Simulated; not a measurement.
# Charge state −1 of O_i (8-fold void) in SiO2 (P3_221), part 2 of 3

One charge state (−1) of a self-interstitial in SiO2 (P3_221), run in a cell of 72 host atoms with 1 O put in.

Plane-wave PAW DFT, PBEsol, HSE06 and PBE0; relaxation and single points of a defect supercell at fixed charge in a uniform background.

So far. Step 2 (Relaxing the atoms, PBEsol): Among the atoms that came to bonding distance: Si1–O73 1.82 Å (from 2.79); Si39–O73 1.71 Å (from 2.48).

## (3) Geometry, HSE06

Level of this step: plane-wave PAW DFT, HSE06; relaxation of all atoms of a supercell at fixed charge in a uniform background; PAW set soft_1.

A change of functional changes the forces, most of all where a carrier localises, so the structure is relaxed again under HSE06.

The sampling is now the zone centre alone.

qm1_M1.hrelax/input.yaml

```yaml
crystal:
  checkpoint: "../qm1_M1.relax.run"
  host: checkpoint
total_charge: -1
basis:
  ecutwfc: 420
  xc_grid: 2
hamiltonian:
  xc: hse06
  pseudopotentials: { kind: paw, paw: { folder: soft_1 } }
kpoints:
  mp_grid: { grid: [1, 1, 1] }
magnetization:
  spin_polarized: true
  initial_magnetization: 1
  spin_locking: { lock_magnetization: hard }
scf:
  occupations: { method: fixed }
  max_iter: 80
output:
  forces: true
  charged_corrections:
    epsilon: [2.49, 2.49, 2.52]
    static_epsilon: [4.63, 4.63, 4.85]
    defect_position: [1.0, 0.17373, 0.416667]
relax:
  f_tol: 0.03
  max_steps: 40
  escape_saddle: false
checkpoint:
  read: "../qm1_M1.relax.run"
  write: "../qm1_M1.hrelax.run"
  compress: false
  write_wavefunctions: true
  write_every: 100000
```

Command:

```
> dft run input.yaml --threads 8 --pin off --max-ram 18841MiB --backend cpu --events-out ev --progress --plain --runs-dir out
```

Numbers of over 12 decimals in the logs are rounded to 6 here.

Output:

```text
[...]
Warning: checkpoint.read: hamiltonian.xc differs: saved pbesol, current hse06; the SCF iterates under this deck's functional from the saved state
crystal.checkpoint: the structure is that of <dir>, a `relax` run, at its step 24: its result, under pbesol at a charge of -1 e; 73 atoms read, 0 with a starting moment; this deck's functional is hse06; crystal.structure_sha256 for this input is
exact exchange: scf.exx.singularity resolves to wigner_seitz, which cuts the screened interaction at the faces of the exchange supercell's Wigner-Seitz cell, so that each pair interacts once, at the shortest of its separations (the periodic images that this [...]
[...]
davidson cushion auto → on  (no smearing: the cushion is to keep the highest requested band from converging to the state above it; pin scf.eigensolver.cushion to override)
Crystal: 73 atoms, lattice volume = 923.038 Å³
Basis set: ecut = 420 eV, 18049 PW (Γ), exchange–correlation on 144×144×150 points (8 copies of the dense FFT grid, shifted against one another)
Bands: 269, of which v1, the nominal top of the filled ones, is band 196 counted from 1 (195 counted from 0)
Symmetry: 1 space group operations
[...]
k-points: 1
[...]
Starting moments: Σ|m| = 1 μB on 73 of 73 sites; this step starts from the density that it was given
[...]
SCF iter   2: F=—  HF=-43135.853169 eV  |F-HF|=—  |Δ(HF+E_count)|=   2.79e-1  Δρ=1.08e-3 (↑1.06e-3 ↓1.08e-3)  dr2=3.72e-2  dr2_m=6.81e-5  M=1.000 μB ∫|m|=1.100 μB  β_m=0.33  ethr=1.44e-5  ⟨swp⟩=4.0  Hψ=2835  notcnv=0
eigensolver tolerance schedule: the retry pair's looser diagonalisation over-reported the residual by 0.52 of it (diagonalisation noise at 0.57 of the residual, at the tolerance the schedule requests for it); [...]
SCF iter   3: F=—  HF=-43135.843406 eV  |F-HF|=—  |Δ(HF+E_count)|=   9.76e-3  Δρ=3.07e-4 (↑3.01e-4 ↓3.07e-4)  dr2=1.65e-3  dr2_m=2.83e-5  M=1.000 μB ∫|m|=1.100 μB  β_m=0.61  ethr=9.51e-6  ⟨swp⟩=3.0  Hψ=1195  notcnv=0
[...]
SCF iter   9: F=-43135.843429 eV  HF=-43135.843429 eV  |F-HF|=2.01e-9  |Δ(HF+E_count)|=   1.40e-7  Δρ=2.75e-6 (↑2.56e-6 ↓2.75e-6)  dr2=9.88e-8  dr2_m=1.95e-8  M=1.000 μB ∫|m|=1.099 μB  ethr=1.75e-10  ⟨swp⟩=4.5  Hψ=1608  notcnv=0
SCF 1 converged in 9 iterations: F = -43135.843429 eV  dr2 = 9.88e-8
[...]
Exchange kernel: α = 0.2500, screened, ω = 0.2079 Å⁻¹, Wigner–Seitz truncation, v(0) = 894.8054 eV·Å³, q-mesh 1×1×1, nearest image of the exchange supercell L = 9.90 Å, pair-density grid 45×45×54, without the augmentation charges, whose exchange is taken in [...]
Frozen-core exchange: fock
[...]
SCF iter   7: F=-43143.593579 eV  HF=-43143.593584 eV  |F-HF|=4.65e-6  |Δ(HF+E_count)|=   1.36e-5  Δρ=2.35e-5 (↑2.16e-5 ↓2.35e-5)  dr2=6.19e-6  dr2_m=1.56e-6  M=1.000 μB ∫|m|=1.154 μB  ethr=1.49e-8  ⟨swp⟩=5.5  Hψ=1410  notcnv=0  defer=1
SCF 2 stopped early in 7 iterations: F = -43143.593579 eV  dr2 = 6.19e-6
  Residual-converged pass: ⟨swp⟩=4.0  Hψ=1439  notcnv=0  max |occ|·‖R‖ = 6.1e-6 eV (tolerance 6.7e-6 eV)  dr2=6.36e-6  dr2_m=1.57e-6  dr2_onsite=8.21e-7  max |Δocc| = 0.0e0
hybrid outer 1: dexx = +1.454e-1 eV, tail = 1.58e-4 eV
SCF iter   1: F=—  HF=-43143.592494 eV  |F-HF|=—  |Δ(HF+E_count)|=         —  Δρ=2.13e-5 (↑2.13e-5 ↓2.02e-5)  dr2=6.12e-6  dr2_m=3.09e-7  M=1.000 μB ∫|m|=1.155 μB  β_m=0.30  ethr=2.02e-7  ⟨swp⟩=5.0  Hψ=1463  notcnv=0
[...]
SCF iter   5: F=-43143.592496 eV  HF=-43143.592496 eV  |F-HF|=2.84e-8  |Δ(HF+E_count)|=   9.42e-9  Δρ=1.26e-6 (↑1.26e-6 ↓1.16e-6)  dr2=3.62e-8  dr2_m=2.52e-9  M=1.000 μB ∫|m|=1.155 μB  ethr=4.31e-11  ⟨swp⟩=6.5  Hψ=1736  notcnv=0  defer=7
SCF 3 converged in 5 iterations: F = -43143.592496 eV  dr2 = 3.62e-8
[...]
hybrid outer 2: dexx = +2.380e-6 eV, tail = 1.08e-7 eV, Δε = 1.68e-3 eV (about 4.62e-5 eV left of the loop's levels), ΔF = 2.70e-3 eV/Å (tail 6.67e-4)
this state was not tested for a lower state beside it, because the functional holds exact exchange (a hybrid, or Hartree-Fock), whose exchange loop this test does not read (fock_operator); [...]
relax step   1: F+E_penalty+E_count = -43143.59249612 eV  Δ(F+E_penalty+E_count) = +0.000e0 eV  max|allowed force component| = 4.517e-1 eV/Å  Δτ_max = 0.0000 Å  (21 SCF iters, accepted)
[...]
relax step   2: F+E_penalty+E_count = -43143.66216279 eV  Δ(F+E_penalty+E_count) = -6.967e-2 eV  max|allowed force component| = 1.898e-1 eV/Å  Δτ_max = 0.0151 Å  (7 SCF iters, dr2 threshold 1.28e-5 eV, accepted)
relax step   3: F+E_penalty+E_count = -43143.74610009 eV  Δ(F+E_penalty+E_count) = -8.394e-2 eV  max|allowed force component| = 5.164e-1 eV/Å  Δτ_max = 0.0341 Å  (10 SCF iters, dr2 threshold 2.25e-6 eV, accepted)
relax step   4: F+E_penalty+E_count = -43143.78453677 eV  Δ(F+E_penalty+E_count) = -3.844e-2 eV  max|allowed force component| = 1.591e-1 eV/Å  Δτ_max = 0.0602 Å  (9 SCF iters, dr2 threshold 4.71e-5 eV, accepted)
relax step   5: F+E_penalty+E_count = -43143.78346266 eV  Δ(F+E_penalty+E_count) = +1.074e-3 eV  max|allowed force component| = 1.960e-1 eV/Å  Δτ_max = 0.0528 Å  (11 SCF iters, dr2 threshold 2.40e-6 eV, rejected (line search))
[...]
relax step   6: F+E_penalty+E_count = -43143.78927279 eV  Δ(F+E_penalty+E_count) = -4.736e-3 eV  max|allowed force component| = 1.501e-2 eV/Å  Δτ_max = 0.0264 Å  (11 SCF iters, accepted)
hybrid SCF converged: 2 outer / 11 inner (+0 warm-up), last move |dexx| = 1.40e-5 eV, tail = 2.13e-7 eV
Magnetization: 1.0000 μB (196.0000 up, 195.0000 down)
Absolute magnetization: 1.1493 μB (∫|ρ↑−ρ↓|, with the PAW one-centre terms)
[...]
Per-site moments (μB) at R_I (Å): [(-0.00369395, 0.678713), (-9.55483442659721e-5, 0.658145), (5.738069740817618e-6, 0.661128), [... 70 left out ...]
Free energy (F): -43143.789273 eV
[...]
Internal energy: -43143.789273 eV  (E = F + TS)
E sigma→0 (E₀):  -43143.789273 eV
Fermi energy:    1.876954 (↑ 1.876954, ↓ 1.807568) eV
[...]
--- Forces (eV/Å), atoms counted from 1 ---
  atom   1  Si     0.00371887    -0.00328237     0.00514317
  atom   2  Si     0.00642411     0.00011082    -0.00605800
  [... 1 atom left out ...]
  atom   4  O      0.00002108     0.00768617     0.00552029
  atom   5  O      0.00325724    -0.00307988    -0.00337220
  [... 1 atom left out ...]
  atom   7  O     -0.00318485    -0.00160081    -0.00076614
  [... 3 atoms left out ...]
  atom  11  Si     0.00310951    -0.00171329     0.00455946
  [... 3 atoms left out ...]
  atom  15  O     -0.00251014    -0.00026037    -0.00168253
  [... 23 atoms left out ...]
  atom  39  Si     0.00034890    -0.00695865     0.00194974
  [... 13 atoms left out ...]
  atom  53  O     -0.00548128    -0.00084150    -0.00228516
  [... 5 atoms left out ...]
  atom  59  O     -0.00837942     0.00967806    -0.01201873
  [... 13 atoms left out ...]
  atom  73  O     -0.00067490     0.00299209     0.00447531
  max |Σ_I F_I| component: 6.19e-4 eV/Å
[...]
--- Band table (eV) ---
[...]
guard bands above this table: 25 of the run's 269 bands. The solve was not asked for them (output.publish_guard_bands: true or output.eigenvalues: true publishes all)
--- Relaxed structure (6 steps of the walk, 5 accepted, 0 SCFs on fresh bases) ---
  F+E_penalty+E_count = -43143.78927279 eV   max|allowed force component| = 1.501e-2 eV/Å
  atoms:
    - { symbol: Si, position: [-0.021929, 0.220743, 0.172502] }
    - { symbol: Si, position: [0.249222, 0.256394, 0.007304] }
    [... 1 atom left out ...]
    - { symbol: O, position: [0.066124, 0.369305, 0.268404] }
    - { symbol: O, position: [0.287288, 0.417031, 0.432743] }
    [... 1 atom left out ...]
    - { symbol: O, position: [0.220113, 0.127430, 0.402786] }
    [... 3 atoms left out ...]
    - { symbol: Si, position: [0.264592, 0.263732, 0.501495] }
    [... 3 atoms left out ...]
    - { symbol: O, position: [0.130012, 0.208541, 0.604702] }
    [... 23 atoms left out ...]
    - { symbol: Si, position: [0.748421, 0.004331, 0.332030] }
    [... 13 atoms left out ...]
    - { symbol: O, position: [0.922023, 0.295252, 0.565231] }
    [... 5 atoms left out ...]
    - { symbol: O, position: [0.770255, 0.922013, 0.459595] }
    [... 13 atoms left out ...]
    - { symbol: O, position: [-0.061746, 0.074685, 0.291303] }
```

The job ended after 6.7 min (8 threads of Arm Neoverse V2, shared host; peak memory 2.6 GiB; 51 min of CPU time).

Step by step:

```
step  energy less that of the first step (eV)  largest force component (eV/Å)
   1                                   0.0000                          0.4517
   2                                  -0.0697                          0.1898
   3                                  -0.1536                          0.5164
   4                                  -0.1920                          0.1591
   5                                  -0.1910                          0.1960
   6                                  -0.1968                          0.0150
```

Relaxation step 5 was tried and not accepted.

The atoms that moved most (Å):

```csv
atom,dx,dy,dz,length
O7,0.035,-0.039,0.042,0.067
O5,0.010,-0.048,-0.040,0.063
O23,0.023,-0.044,-0.035,0.061
O8,-0.041,-0.015,0.040,0.059
O36,0.024,0.032,0.041,0.058
O42,-0.037,0.014,-0.039,0.055
O13,0.028,0.032,-0.034,0.054
O25,0.023,-0.038,0.030,0.054
```

The largest force component ends at 0.0150 eV/Å, within the tolerance of 0.03 eV/Å. The energy fell by 0.20 eV.

Neighbours of O73 at the end:

```csv
atom,distance (Å)
Si39,1.704
Si1,1.829
O45,1.978
O59,2.427
O6,2.529
O4,2.545
O43,2.832
O7,2.841
```

## (4) Single point

This run also reports how far each state near the gap is spread, and the spin density at the nuclei.

qm1_M1.hyb/input.yaml

```yaml
crystal:
  checkpoint: "../qm1_M1.hrelax.run"
  host: checkpoint
total_charge: -1
basis:
  ecutwfc: 420
  xc_grid: 2
hamiltonian:
  xc: hse06
  pseudopotentials: { kind: paw, paw: { folder: soft_1 } }
kpoints:
  mp_grid: { grid: [1, 1, 1] }
magnetization:
  spin_polarized: true
  initial_magnetization: 1
  spin_locking: { lock_magnetization: hard }
scf:
  occupations: { method: fermi_dirac, width: 0.01 }
  max_iter: 80
output:
  forces: true
  charged_corrections:
    epsilon: [2.49, 2.49, 2.52]
    static_epsilon: [4.63, 4.63, 4.85]
    defect_position: [1.0, 0.17373, 0.416667]
  eigenvalues: true
  eigenstates: { localisation: true }
  populations: true
  efg: {}
  write_density: true
  write_potential: true
  volumetric_format: npy
checkpoint:
  read: "../qm1_M1.hrelax.run"
  write: "../qm1_M1.hyb.run"
  compress: false
  write_wavefunctions: false
  write_every: 100000
```

Output:

```text
[...]
Warning: checkpoint.read: where the exact-exchange loop starts from the saved orbitals it accepts no state on its first cycle, because this run fills its levels by another recipe than the state's run did (scf.occupations, or the total moment that [...]
[...]
Crystal: 73 atoms, lattice volume = 923.038 Å³
Basis set: ecut = 420 eV, 18049 PW (Γ), exchange–correlation on 144×144×150 points (8 copies of the dense FFT grid, shifted against one another)
Bands: 269, of which v1, the nominal top of the filled ones, is band 196 counted from 1 (195 counted from 0)
Symmetry: 1 space group operations
[...]
k-points: 1
[...]
Stability of the state it starts from, as read at its close in the collinear treatment: not read, because the functional holds exact exchange (a hybrid, or Hartree-Fock), whose exchange loop this test does not read (fock_operator); its run was given moments
[...]
atom  73  O  V_zz =   +12.018619   η = 0.9631   by run symmetry: allowed
[...]
F Makov-Payne    = n/a  (the rows are of the electrons' constant alone; dft place-levels tells what screens the charge)
[...]
--- Band table (eV) ---
[...]
--- Löwdin populations: 73 sites ---
  site symbol       q [e]    m [muB]
     0     Si      2.2707    -0.0251
     1     Si      2.2118    -0.0002
  [... 1 atom left out ...]
     3      O      6.7915    -0.0012
     4      O      6.7955     0.0000
  [... 1 atom left out ...]
     6      O      6.7866     0.0046
  [... 3 atoms left out ...]
    10     Si      2.2061    -0.0003
  [... 3 atoms left out ...]
    14      O      6.7921     0.0001
  [... 23 atoms left out ...]
    38     Si      2.2708    -0.0263
  [... 3 atoms left out ...]
    42      O      6.7942    -0.0015
  [... 9 atoms left out ...]
    52      O      6.7922     0.0000
  [... 5 atoms left out ...]
    58      O      6.8008     0.0024
  [... 13 atoms left out ...]
    72      O      6.5753     0.5690
  spilling = 0.013767 (of n_electrons = 391.000000)
[key lines of the parts left out:]
Magnetization: 1.0000 μB (196.0000 up, 195.0000 down)
Free energy (F): -43143.789273 eV
Fermi energy:    3.942024 (↑ 5.374212, ↓ 3.907340) eV
```

Wall time 89 s (8 threads); peak memory 2.7 GiB.

States next to the filling edge at the first k-point, on the run's own zero (eigenstates.tsv). The participation number counts the atoms that a state is spread over, of 73; bands count from 0.

```
spin  band  energy (eV)  occupation  participation  largest share on  share
down   189        1.075        1.00           21.0               O44   0.12
down   190        1.136        1.00           11.4               O58   0.23
down   191        1.268        1.00           16.3                O6   0.13
down   192        1.438        1.00            6.7               O44   0.32
down   193        1.601        1.00            7.7               O59   0.23
down   194        1.808        1.00            3.7               O73   0.41
down   195        6.007        0.00            2.4               O73   0.49
down   196        8.877        0.00           66.6               O18   0.02
down   197       10.818        0.00           54.8               O63   0.04
down   198       10.885        0.00           57.8                O5   0.03
down   199       11.151        0.00           51.0               O49   0.04
  up   190        1.062        1.00           30.1               O50   0.08
  up   191        1.213        1.00           12.9               O59   0.20
  up   192        1.375        1.00            6.2               O44   0.31
  up   193        1.404        1.00           11.0               O73   0.19
  up   194        1.525        1.00            8.3               O73   0.19
  up   195        1.877        1.00            3.1               O45   0.41
  up   196        8.872        0.00           66.8               O18   0.02
  up   197       10.811        0.00           55.4               O63   0.04
  up   198       10.871        0.00           57.9                O5   0.03
  up   199       11.147        0.00           51.5               O49   0.04
  up   200       11.216        0.00           50.5               O72   0.04
```

Under HSE06 at the zone centre alone, the highest filled state is spin up, spread over 3 of 73 atoms, and the lowest empty one, 4.13 eV above it, is spin down, spread over 2 of 73 atoms.

Löwdin populations of the atoms near the centre, and their excess over far atoms of the same element, which can also hold differences between inequivalent host sites (the log counts sites from 0):

```csv
atom,distance from the centre (Å),electrons,excess
O73,1.61,6.575,-0.217
O4,2.35,6.791,-0.001
O15,2.35,6.792,-0.001
O53,2.36,6.792,0.000
Si39,2.38,2.271,0.061
O59,2.44,6.801,0.008
O7,2.44,6.787,-0.006
Si11,2.48,2.206,-0.004
```

The largest moments in the atoms' spheres: O73 0.46, O45 0.39, O42 0.01, O7 0.01, Si39 0.00, Si1 0.00 μB.

Contact couplings A = (2/3) μ0 ge μB gN μN ρs / (2S h), for each element's most abundant magnetic isotope:

```
atom  isotope  distance from the centre (Å)  contact spin density (e/Å³)  A (MHz)
 Si1     29Si                          2.72                       -0.408     53.8
Si39     29Si                          2.38                       -0.391     51.5
 O45      17O                          3.16                        0.216    -19.4
 O73      17O                          1.61                        0.197    -17.7
 O42      17O                          5.22                       0.0748     -6.7
  O7      17O                          2.44                       0.0510     -4.6
  O6      17O                          3.55                      -0.0430      3.9
  O4      17O                          2.35                      -0.0245      2.2
 O43      17O                          2.70                      -0.0217      2.0
 O58      17O                          4.01                      -0.0200      1.8
```

Spin density in the ac plane at fractional y = 0.174, through the centre, with atoms of Si and O within 0.45 Å of it.

Ten even steps from '0' (-1.19 × 1e-2 e/Å³) to '9' (3.84 × 1e-2 e/Å³), each cell a mean:
```
2222222222222222222222222222
2222222222222222222222222222
2222222222222222222222222222
2222222222222222222222222222
2222222222222222222222222222
2222222222222222222222222222
2222222222222222222222222222
2222222222222222222222222222
2222222222222222222222222222
2222222222222222222222222222
2222222222222222222222222222
2222222222222222222222222222
2222222222222222222222222222
2222222222222222222222222222
3332223222222222222222222223
6532222222222222222222222113
4432222222222222222222221111
1122222222222222222222111023
2122222222222222222233212002
2222222222222222222247922201
2211222222222222232237941121
2211222222222222243223432222
2222222222222222222222222222
2222222222222222222222222222
```
Columns run along a (9.9 Å), rows up along c (10.9 Å). Atoms in or near the plane, at fractional coordinates: Si at (0.98, 0.17), O at (0.11, 0.10), O at (0.22, 0.40), O at (0.13, 0.60), O at (0.21, 0.90), O at (0.71, 0.40), O at (0.63, 0.60), O at (0.71, 0.90).

Valence density in the ac plane at fractional y = 0.174, through the centre, with atoms of Si and O within 0.45 Å of it. It is the smooth field of the valence electrons, not physical close to the nuclei.

Values in e/Å³, 13 rows by 16 columns, each cell a mean:
```
0.0 0.1 0.4 1.6 1.1 0.2 0.0 0.0 0.0 0.1 0.4 1.7 1.3 0.2 0.0 0.0
0.0 0.0 0.5 2.6 1.6 0.2 0.0 0.0 0.0 0.0 0.5 2.7 1.9 0.3 0.0 0.0
0.1 0.0 0.1 0.2 0.2 0.1 0.3 0.2 0.1 0.0 0.1 0.2 0.2 0.1 0.3 0.2
0.2 0.1 0.1 0.0 0.0 0.2 0.8 0.7 0.2 0.1 0.1 0.0 0.0 0.2 0.8 0.8
0.5 2.1 1.9 0.3 0.1 0.1 0.3 0.3 0.5 2.2 1.9 0.3 0.1 0.1 0.3 0.3
0.4 2.2 2.1 0.4 0.1 0.2 0.2 0.1 0.4 2.3 2.2 0.4 0.2 0.2 0.2 0.1
0.0 0.1 0.3 0.6 0.5 0.2 0.1 0.0 0.0 0.2 0.3 0.6 0.4 0.2 0.1 0.0
0.0 0.0 0.3 2.3 2.5 0.4 0.0 0.0 0.0 0.0 0.6 3.0 2.0 0.3 0.0 0.0
0.2 0.1 0.1 0.7 0.7 0.2 0.1 0.1 0.0 0.0 0.2 1.1 0.8 0.2 0.1 0.3
0.4 0.1 0.0 0.0 0.0 0.1 0.5 0.6 0.2 0.0 0.0 0.1 0.1 0.3 0.3 0.6
0.4 0.8 0.5 0.1 0.0 0.1 0.5 0.6 0.3 0.3 0.2 0.1 0.4 0.9 0.6 0.3
1.1 4.9 3.0 0.3 0.1 0.2 0.3 0.2 0.4 1.7 1.4 0.3 0.2 0.3 0.3 0.2
0.2 1.0 0.8 0.3 0.2 0.2 0.1 0.1 0.1 0.5 0.5 0.3 0.2 0.1 0.1 0.1
```
Columns run along a (9.9 Å), rows up along c (10.9 Å). Atoms in or near the plane, at fractional coordinates: Si at (0.98, 0.17), O at (0.11, 0.10), O at (0.22, 0.40), O at (0.13, 0.60), O at (0.21, 0.90), O at (0.71, 0.40), O at (0.63, 0.60), O at (0.71, 0.90).

Electrostatic potential energy in the ac plane at fractional y = 0.174, through the centre, with atoms of Si and O within 0.45 Å of it. With pseudopotentials it is smooth inside the atoms' cores, unlike the true potential.

Values in eV, 13 rows by 16 columns, each cell a mean:
```
  9   7   0 -18  -7   7   9   9  10   9   4 -14  -8   6   9  10
  9   9   5 -18 -10   7   8   9   9  10   6 -18 -12   7   8   9
  8   9  10   9   8   7   6   6   7   9  10   9   8   7   6   7
 -6   6   9  10   9   7  -3 -15  -6   6   9  10   9   7  -3 -14
-14 -14  -9   8   8   6  -5 -25 -14 -14  -9   8   8   6  -6 -25
  4 -13 -14  -2   1   6   6   3   4 -14 -14  -2   2   6   6   3
  9   7   0 -14  -7   6   9   9   9   7  -1 -15  -6   6   9   9
 10   9   5 -18 -20   6   8   9   9   9   3 -23 -15   7   9  10
  9  10  10   3   2   7   7   8   9  10   9  -2   1   7   8   8
  2   9  10  10   9   7   3   0   4   8  10  10   9   6   1  -5
-15  -1   6  10   9   7  -5 -25 -12   4   9  10   8   0 -18 -29
 -9 -29 -19   4   6   7   1  -9  -2 -12  -7   7   6   6  -4 -14
  8  -2  -8 -17  -5   6   8   8   8   5   2  -4  -1   6   8   8
```
Columns run along a (9.9 Å; values clipped at the 3rd and 97th percentile), rows up along c (10.9 Å). Atoms in or near the plane, at fractional coordinates: Si at (0.98, 0.17), O at (0.11, 0.10), O at (0.22, 0.40), O at (0.13, 0.60), O at (0.21, 0.90), O at (0.71, 0.40), O at (0.63, 0.60), O at (0.71, 0.90).

[end of part 2 of 3]

[Logs are printed without paths, hosts, clocks, repeated set-up lines and the standing remarks that a program may print on its own settings, such as how far it seeks lower states.]

[Hosts, paths, dates, database ids (printed as entryN), source tags and the programs' standing remarks are cut or masked in the printed files.]

[A defect's name tells the site on which it was built; relaxed atoms can leave that site.]

[For some hosts the program warned that the k-mesh of the response run may be too coarse for force constants and the static dielectric constant; such warnings are not shown here.]
